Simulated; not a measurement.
## Where V_F puts its levels in the gap of MgF2 (P4_2/mnm)

Charge states of V_F in MgF2 (P4_2/mnm), set against the band edges. Model: a cell of 72 host atoms with 1 F taken out.

Calculated with an electronic-structure code; place-levels on PBEsol runs: charge-transition levels and formation energies with image-charge correction and potential alignment at the atomic sites; PAW set soft_1.

**1. The starting structure**

The cell holds 71 atoms: 24 Mg and 47 F. Cell: a = 9.557 Å, b = 9.557 Å, c = 9.467 Å, α = 90.0°, β = 90.0°, γ = 90.0°. It derives from MgF2 (space group P4_2/mnm). Nearest the centre at fractional (0.402, 0.598, 0.500): Mg25 at 2.05 Å, Mg61 at 2.06 Å, Mg67 at 2.06 Å, F47 at 2.66 Å, F70 at 2.91 Å, F64 at 2.91 Å, F15 at 2.91 Å, F9 at 2.91 Å.

As a file:

```xyz
71
Lattice="9.5571 0.0000 0.0000 0.0000 9.5571 0.0000 0.0000 0.0000 9.4667" Properties=species:S:1:pos:R:3 pbc="T T T"
Mg    2.3893    2.3893    1.5778
Mg    0.0000    0.0000    0.0000
F     3.3284    3.3284    0.0000
F     3.8394    0.9392    1.5778
F     1.4501    1.4501    0.0000
F     0.9392    3.8394    1.5778
Mg    2.3893    2.3893    4.7333
Mg    0.0000    0.0000    3.1556
F     3.3284    3.3284    3.1556
F     3.8394    0.9392    4.7333
F     1.4501    1.4501    3.1556
F     0.9392    3.8394    4.7333
Mg    2.3893    2.3893    7.8889
Mg    0.0000    0.0000    6.3111
F     3.3284    3.3284    6.3111
F     3.8394    0.9392    7.8889
F     1.4501    1.4501    6.3111
F     0.9392    3.8394    7.8889
Mg    2.3893    7.1678    1.5778
Mg    0.0000    4.7785    0.0000
F     3.3284    8.1070    0.0000
F     3.8394    5.7177    1.5778
F     1.4501    6.2287    0.0000
F     0.9392    8.6179    1.5778
Mg    2.3893    7.1678    4.7333
Mg    0.0000    4.7785    3.1556
F     3.3284    8.1070    3.1556
F     1.4501    6.2287    3.1556
F     0.9392    8.6179    4.7333
Mg    2.3893    7.1678    7.8889
Mg    0.0000    4.7785    6.3111
F     3.3284    8.1070    6.3111
F     3.8394    5.7177    7.8889
F     1.4501    6.2287    6.3111
F     0.9392    8.6179    7.8889
Mg    7.1678    2.3893    1.5778
Mg    4.7785    0.0000    0.0000
F     8.1070    3.3284    0.0000
F     8.6179    0.9392    1.5778
F     6.2287    1.4501    0.0000
F     5.7177    3.8394    1.5778
Mg    7.1678    2.3893    4.7333
Mg    4.7785    0.0000    3.1556
F     8.1070    3.3284    3.1556
F     8.6179    0.9392    4.7333
F     6.2287    1.4501    3.1556
F     5.7177    3.8394    4.7333
Mg    7.1678    2.3893    7.8889
Mg    4.7785    0.0000    6.3111
F     8.1070    3.3284    6.3111
F     8.6179    0.9392    7.8889
F     6.2287    1.4501    6.3111
F     5.7177    3.8394    7.8889
Mg    7.1678    7.1678    1.5778
Mg    4.7785    4.7785    0.0000
F     8.1070    8.1070    0.0000
F     8.6179    5.7177    1.5778
F     6.2287    6.2287    0.0000
F     5.7177    8.6179    1.5778
Mg    7.1678    7.1678    4.7333
Mg    4.7785    4.7785    3.1556
F     8.1070    8.1070    3.1556
F     8.6179    5.7177    4.7333
F     6.2287    6.2287    3.1556
F     5.7177    8.6179    4.7333
Mg    7.1678    7.1678    7.8889
Mg    4.7785    4.7785    6.3111
F     8.1070    8.1070    6.3111
F     8.6179    5.7177    7.8889
F     6.2287    6.2287    6.3111
F     5.7177    8.6179    7.8889
```

Known beforehand: the electronic dielectric constant, (2.03, 2.03, 2.06), and the static one, (5.73, 5.73, 4.84), from a response run on this crystal (DFPT, PBEsol) at that run's own cell.

The relaxed host is scaled by +3.0 % along all axes; the dielectric constants are those of the unstrained host.

The cell's shortest repeat is 9.5 Å.

**2. The runs of each charge state**

A transition level is the Fermi level at which two charge states cost the same, so each charge needs its own total energy, at its own relaxed structure.

Random displacements of about 0.05 Å break the site symmetry at the start, so that the relaxation can reach a distorted minimum if there is one. Forces are taken at one point at (¼, ¼, ¼). The cell holds 1 electron more than the neutral one, with a uniform background that keeps it neutral on the whole.

The sampling was tested on the host first: at the k-points planned (1x1x1 shifted 0.25 0.25 0.25) its energy lies 0.000 eV an atom from the dense-mesh value, under the bound of 0.02 eV set for this test; that bounds the host's error, not the defect's.

One state's input; the others differ in charge, spin, start and seed, and in occupations where the table says so.

qm1.relax/input.yaml

```yaml
crystal:
  lattice:
    - [4.77854967, 0.0, 0.0]
    - [0.0, 4.77854967, 0.0]
    - [0.0, 0.0, 3.15555042]
  atoms:
    - { symbol: Mg, position: [0.5, 0.5, 0.5] }
    - { symbol: Mg, position: [0.0, 0.0, 0.0] }
    - { symbol: F, position: [0.69653738, 0.69653738, 0.0] }
    - { symbol: F, position: [0.80346262, 0.19653738, 0.5] }
    - { symbol: F, position: [0.30346262, 0.30346262, 0.0] }
    - { symbol: F, position: [0.19653738, 0.80346262, 0.5] }
  supercell: [2, 2, 3]
  defects: [{ vacancy: 27 }]
total_charge: -1
basis:
  ecutwfc: 420
  xc_grid: 2
hamiltonian:
  xc: pbesol
  pseudopotentials: { kind: paw, paw: { folder: soft_1 }, xc_functional: pbe }
kpoints:
  mp_grid: { grid: [1, 1, 1], shift: [0.25, 0.25, 0.25] }
scf:
  occupations: { method: fixed }
  max_iter: 80
output:
  forces: true
  charged_corrections: { epsilon: [2.03, 2.03, 2.06], static_epsilon: [5.73, 5.73, 4.84] }
relax:
  f_tol: 0.02
  max_steps: 80
  random_displacement: { amplitude: 0.05, seed: 3423 }
checkpoint:
  write: "../qm1.relax.run"
  compress: false
  write_wavefunctions: true
  write_every: 100000
```

Command:

```console
dft run input.yaml --threads 4 --pin off --max-ram 7536MiB --backend cpu --events-out ev --progress --plain --runs-dir out
```

Defect states can disperse in a cell of this size, so the energy is taken again at a 2×2×2 shifted mesh, on the relaxed structure.

The run of this state that the levels use, under PBEsol:

qm1.point/input.yaml

```yaml
crystal:
  checkpoint: "../qm1.relax.run"
  host: checkpoint
total_charge: -1
basis:
  ecutwfc: 420
  xc_grid: 2
hamiltonian:
  xc: pbesol
  pseudopotentials: { kind: paw, paw: { folder: soft_1 }, xc_functional: pbe }
kpoints:
  mp_grid: { grid: [2, 2, 2], shift: [0.5, 0.5, 0.5] }
scf:
  occupations: { method: fermi_dirac, width: 0.01 }
  max_iter: 80
output:
  forces: true
  eigenvalues: true
  charged_corrections:
    epsilon: [2.03, 2.03, 2.06]
    static_epsilon: [5.73, 5.73, 4.84]
    defect_position: [0.401731, 0.598269, 0.5]
  eigenstates: { localisation: true }
  populations: true
  band_densities: [{ bands: [v1, v1] }, { bands: [c1, c1] }]
  write_density: true
  write_potential: true
  volumetric_format: npy
checkpoint:
  read: "../qm1.relax.run"
  write: "../qm1.point.run"
  compress: false
  write_wavefunctions: false
  write_every: 100000
```

Relaxations under PBEsol at one point at (¼, ¼, ¼); times on 4 threads of AMD EPYC 7571, shared host:

```csv
charge,moment (μB),occupations,outcome,steps,largest displacement against the far atoms (Å),time
−1,0,fixed,converged,6,0.23,3.2 min
0,1,fixed,converged,4,0.10,3.9 min
+1,0,fixed,converged,5,0.32,2.5 min
```

Single points under PBEsol at a 2×2×2 shifted mesh; times on 4 threads of AMD EPYC 7571, shared host:

```csv
charge,moment (μB),occupations,outcome,time
−1,0,fermi-dirac,converged,3 min
0,1,fermi-dirac,converged,6.7 min
+1,0,fermi-dirac,converged,4 min
```

Distances (Å) from the ideal centre to the nearest atoms after relaxation with PBEsol:

```csv
charge,moment (μB),1.,2.,3.,4.,5.,6.
−1,0,Mg 1.82,Mg 1.95,Mg 1.95,F 2.71,F 2.97,F 2.97
0,1,Mg 2.12,Mg 2.13,Mg 2.16,F 2.63,F 2.92,F 2.92
+1,0,Mg 2.33,Mg 2.34,Mg 2.38,F 2.47,F 2.83,F 2.84
```

**3. Placing the levels, PBEsol**

A charged cell interacts with its images and the background, and its potential has another zero than the host's. place-levels removes the first by a point-charge model, screened by the static dielectric constant since the ions have relaxed around the charge, and the second by comparing potentials at atoms far from the defect.

The host is a run of the defect-free crystal in the same cutoffs, grids and k-points, so that basis and sampling errors cancel in part in the differences. Its band edges come from a run of the primitive cell that searches the zone for them. The host is run in a cell of 18 atoms on a matching mesh. Chemical potentials are energies per atom of F (F2 molecule), run with the same functional and cutoff.

levels.point.yaml

```yaml
host:
  run: host.point.run
  levels_from: { run: edges.point.run }
states: [qm1.point.run, q0_M1.point.run, qp1.point.run]
geometry_from:
  qm1.point.run: qm1.relax.run
  q0_M1.point.run: q0_M1.relax.run
  qp1.point.run: qp1.relax.run
  host.point.run: host.relax.run
chemical_potentials:
  F:
    energy: -797.650638
    dataset: "<sha256 of the dataset>"
epsilon: [2.03, 2.03, 2.06]
static_epsilon: [5.73, 5.73, 4.84]
vertical:
  - { from: qm1.point.run, to: qm1.point_neutral.run }
  - { from: qp1.point.run, to: qp1.point_neutral.run }
```

Command:

```console
dft place-levels levels.point.yaml -- --threads 4 --pin off --max-ram 7536MiB
```

Numbers of over 12 decimals in the logs are rounded to 6 here.

The log of the run:

```text
[... repeated set-up lines and file paths are left out, and long positions are rounded to six places ...]
(+1/0) 5.296 eV above the valence edge, 1.033 eV under the conduction edge
(0/-1) 6.129 eV above the valence edge, 0.201 eV under the conduction edge
formation energy of charge +1: +1.358 eV with the Fermi level at the valence edge
formation energy of charge 0: +6.654 eV with the Fermi level at the valence edge
formation energy of charge -1: +12.784 eV with the Fermi level at the valence edge
vertical -1 to 0: no energy, since no alignment is typed
  the change from vertical[0].from (qm1.point.run) to vertical[0].to (qm1.point_neutral.run): by its potential at epsilon [2.03, 2.03, 2.06] it stands at 0.402 0.598 0.500, with an rms radius of about 2.1 Å (1.2 1.2 1.2 Å across the planes of the cell's [...]
vertical +1 to 0: no energy, since no alignment is typed
  the change from vertical[1].from (qp1.point.run) to vertical[1].to (qp1.point_neutral.run): by its potential at epsilon [2.03, 2.03, 2.06] it stands at 0.407 0.594 0.499, with an rms radius of about 3.2 Å (1.8 1.8 1.8 Å across the planes of the cell's [...]
  edges by pbesol of host.levels_from (edges.point.run), its mesh sampled to repeats of 28.40 Å (the valence edge +0.086 eV and the conduction edge -0.556 eV from those of the host's own run), gap 6.330 eV; the host is sampled to repeats of 26.90 Å
  the defect's cells are sampled to repeats of 26.90 Å, like sampling
  charge +1: -83631.3898 eV with its correction of +0.277 eV, at epsilon [5.73, 5.73, 4.84], aligned at sites: -0.1183 eV, mean over 39 atomic sites at or beyond 4.73 Å from the host's site at [0.4029, 0.5971, 0.5000] by the defect at [0.4017, 0.5983, [...]
  charge 0: +0.000 eV for its dipole among its images, +0.000 omitted
  charge -1: -83617.1695 eV with its correction of +0.415 eV, at epsilon [5.73, 5.73, 4.84], aligned at sites: -0.0200 eV, mean over 39 atomic sites at or beyond 4.73 Å from the host's site at [0.4029, 0.5971, 0.5000] by the defect at [0.4017, 0.5983, [...]
  of states[2] (qp1.point.run): it parts from the run at its places by a charge that spreads by about 1.8 Å along one vector (1.6 Å or more is wide), by its potential at epsilon [2.03, 2.03, 2.06], taken for that of held ions (one typed too small widens it), [...]
  of states[1] (q0_M1.point.run): its displacements don't fall off away from the defect: farther atoms stand 0.012 Å off the host's places. [...]
  of states[0] (qm1.point.run): its displacements don't fall off away from the defect: farther atoms stand 0.019 Å off the host's places. [...]
  of vertical[0].from (qm1.point.run): its displacements don't fall off away from the defect: farther atoms stand 0.019 Å off the host's places. [...]
  of vertical[0].to (qm1.point_neutral.run): its displacements don't fall off away from the defect: farther atoms stand 0.019 Å off the host's places. [...]
  of vertical[1].from (qp1.point.run): its displacements don't fall off away from the defect: farther atoms stand 0.05 Å off the host's places. [...]
  of vertical[1].to (qp1.point_neutral.run): its displacements don't fall off away from the defect: farther atoms stand 0.05 Å off the host's places. [...]
```

The job ended after 0.83 s (4 threads of AMD EPYC 7571, shared host).

Levels between the charges placed, in eV above the valence top:

```csv
,gap (eV),(+1/0),(0/−1)
PBEsol,6.33,5.30,6.13
```

Corrections by state:

```csv
charge,moment (μB),image terms and alignment (eV),band filling (eV),ε used,"over the lowest of its charge, as the program ranks them, band filling apart (eV)"
+1,0.0,0.277,-,"principal values (4.84, 5.73, 5.73)",0.000
0,1.0,0.000,-,-,0.000
−1,0.0,0.415,-,"principal values (4.84, 5.73, 5.73)",0.000
```

The charged structures listed were also run neutral, and place-levels reads from each pair, by the potential or the spins, how wide the charge is by which they differ; that can be the carrier of either run.

```csv
charge,rms radius (Å),spread where it is widest against the cell (Å),wide from (Å),reading
+1,3.2,1.83,1.64,wide
−1,2.1,1.22,1.64,narrow
```

The neutral runs of these pairs need not share the spin of the lowest neutral state, and very wide values only mean spread over the cell.

From the program's caveats on the states, each cut to its opening words:

- charge +1: it parts from the run at its places by a charge that spreads by about 1.8 Å along one vector (1.6 Å or more is wide), by its potential at epsilon [2.03, 2.03, [...]
- charge +1: its displacements don't fall off away from the defect: farther atoms stand 0.05 Å off the host's places
- charge 0 (1 μB): its displacements don't fall off away from the defect: farther atoms stand 0.012 Å off the host's places
- charge 0 (1 μB): flagged: stability check not made
- charge −1: its displacements don't fall off away from the defect: farther atoms stand 0.019 Å off the host's places

The host's formation energy from the elements is -3.506 eV per atom at this strain; it sets how far the chemical potentials can move.

Limit set by the element alone; other compounds of these elements are not counted. Chemical potentials from the elements' reference states: F 0.00 eV, Mg -10.52 eV. Formation energy by charge state (F-rich; gap 6.33 eV):

```csv
charge,at valence top (eV),at conduction bottom (eV),correction included (eV)
+1,1.36,7.69,0.28
0,6.65,6.65,0.00
−1,12.78,6.45,0.42
```

```json
{"Fermi level (eV)": "0.00", "lowest formation energy (eV)": "1.36"}
{"Fermi level (eV)": "0.57", "lowest formation energy (eV)": "1.93"}
{"Fermi level (eV)": "1.15", "lowest formation energy (eV)": "2.51"}
{"Fermi level (eV)": "1.72", "lowest formation energy (eV)": "3.08"}
{"Fermi level (eV)": "2.30", "lowest formation energy (eV)": "3.66"}
{"Fermi level (eV)": "2.87", "lowest formation energy (eV)": "4.23"}
{"Fermi level (eV)": "3.45", "lowest formation energy (eV)": "4.81"}
{"Fermi level (eV)": "4.03", "lowest formation energy (eV)": "5.39"}
{"Fermi level (eV)": "4.60", "lowest formation energy (eV)": "5.96"}
{"Fermi level (eV)": "5.18", "lowest formation energy (eV)": "6.54"}
{"Fermi level (eV)": "5.75", "lowest formation energy (eV)": "6.65"}
{"Fermi level (eV)": "6.33", "lowest formation energy (eV)": "6.45"}
```

Limit set by the element alone; other compounds of these elements are not counted. Chemical potentials from the elements' reference states: Mg 0.00 eV, F -5.26 eV. Formation energies (Mg-rich), with the Fermi level at the valence top and at the conduction bottom (gap 6.33 eV):

```csv
charge,at valence top (eV),at conduction bottom (eV),correction included (eV)
+1,-3.90,2.43,0.28
0,1.39,1.39,0.00
−1,7.52,1.19,0.42
```

```
Fermi level (eV)  lowest formation energy (eV)
            0.00                         -3.90
            0.57                         -3.33
            1.15                         -2.75
            1.72                         -2.18
            2.30                         -1.60
            2.87                         -1.03
            3.45                         -0.45
            4.03                          0.13
            4.60                          0.70
            5.18                          1.28
            5.75                          1.39
            6.33                          1.19
```

**4. Effect of the sampling**

The relaxations' own energies give the levels at their sampling, for comparison.

levels.relax_mesh.yaml

```yaml
host:
  run: host.relax.run
  levels_from: { run: edges.relax.run }
states: [qm1.relax.run, q0_M1.relax.run, qp1.relax.run]
chemical_potentials:
  F:
    energy: -797.650638
    dataset: "<sha256 of the dataset>"
```

Command:

```console
dft place-levels levels.relax_mesh.yaml -- --threads 4 --pin off --max-ram 7536MiB
```

The log of the run:

```text
(+1/0) 5.296 eV above the valence edge, 1.034 eV under the conduction edge
(0/-1) 6.128 eV above the valence edge, 0.201 eV under the conduction edge
formation energy of charge +1: +1.358 eV with the Fermi level at the valence edge
formation energy of charge 0: +6.654 eV with the Fermi level at the valence edge
formation energy of charge -1: +12.782 eV with the Fermi level at the valence edge
  edges by pbesol of host.levels_from (edges.relax.run), its mesh sampled to repeats of 28.40 Å (the valence edge +0.086 eV and the conduction edge -0.556 eV from those of the host's own run), gap 6.330 eV; the host is sampled to repeats of 13.45 Å
[... the lines on each state left out ...]
```

Run time: 0.39 s. Hardware: 4 threads.

Levels between neighbouring charges, in eV above the valence top:

```csv
,gap (eV),(+1/0),(0/−1)
"one point at (¼, ¼, ¼)",6.33,5.30,6.13
a 2×2×2 shifted mesh,6.33,5.30,6.13
```

Going from one point at (¼, ¼, ¼) to a 2×2×2 shifted mesh moves the levels that carry no band-filling term by up to 0.00 eV and formation energies against the elements by up to 0.00 eV.

**5. Summary of results**

```json
{"gap of the host": "6.33 eV (PBEsol)", "level (plus 1/0)": "5.30 eV above the valence top", "level (0/minus 1)": "6.13 eV above the valence top", "lowest of the charges placed, just above the valence top (0.02 eV)": "+1", "lowest of the charges placed, just below the conduction bottom (0.02 eV)": "−1", "lowest formation energy at mid-gap of the charges run, F-rich": "4.52 eV", "lowest formation energy at mid-gap of the charges run, Mg-rich": "-0.74 eV"}
```

What this shows: Of the charges placed (−1, 0 and +1), the lowest changes at 5.30 eV (+1/0) and 6.13 eV (0/−1) above the valence top, in a gap of 6.33 eV. (0/−1) lies nearer to a band edge than the share of the finite-size correction in it (0.42 eV), and that correction holds for a localised charge alone. Charges above +1 and below −1 were not placed, so these runs say nothing of levels that involve them. States placed: +1 at 0 μB; 0 at 1 μB; −1 at 0 μB. Other spin states or structures, where not listed, weren't placed. Going from one point at (¼, ¼, ¼) to a 2×2×2 shifted mesh moves the levels that carry no band-filling term by up to 0.00 eV and formation energies against the elements by up to 0.00 eV. Keep in mind: PBEsol makes the gap too small and tends to spread out bound carriers; where a gas molecule sets a chemical potential or the host's formation energy, its binding is uncorrected.

[Logs are printed without paths, hosts, clocks, repeated set-up lines and the standing remarks that a program may print on its own settings, such as how far it seeks lower states.]

[Hosts, paths, dates, database ids (printed as entryN), source tags and the programs' standing remarks are cut or masked in the printed files.]

[Where a table of states has a column of steps, it counts the stored structures, which are thinned; the runs took as many ionic steps or more.]

[A defect's name tells the site on which it was built; relaxed atoms can leave that site.]

[For some hosts the program warned that the k-mesh of the response run may be too coarse for force constants and the static dielectric constant; such warnings are not shown here.]
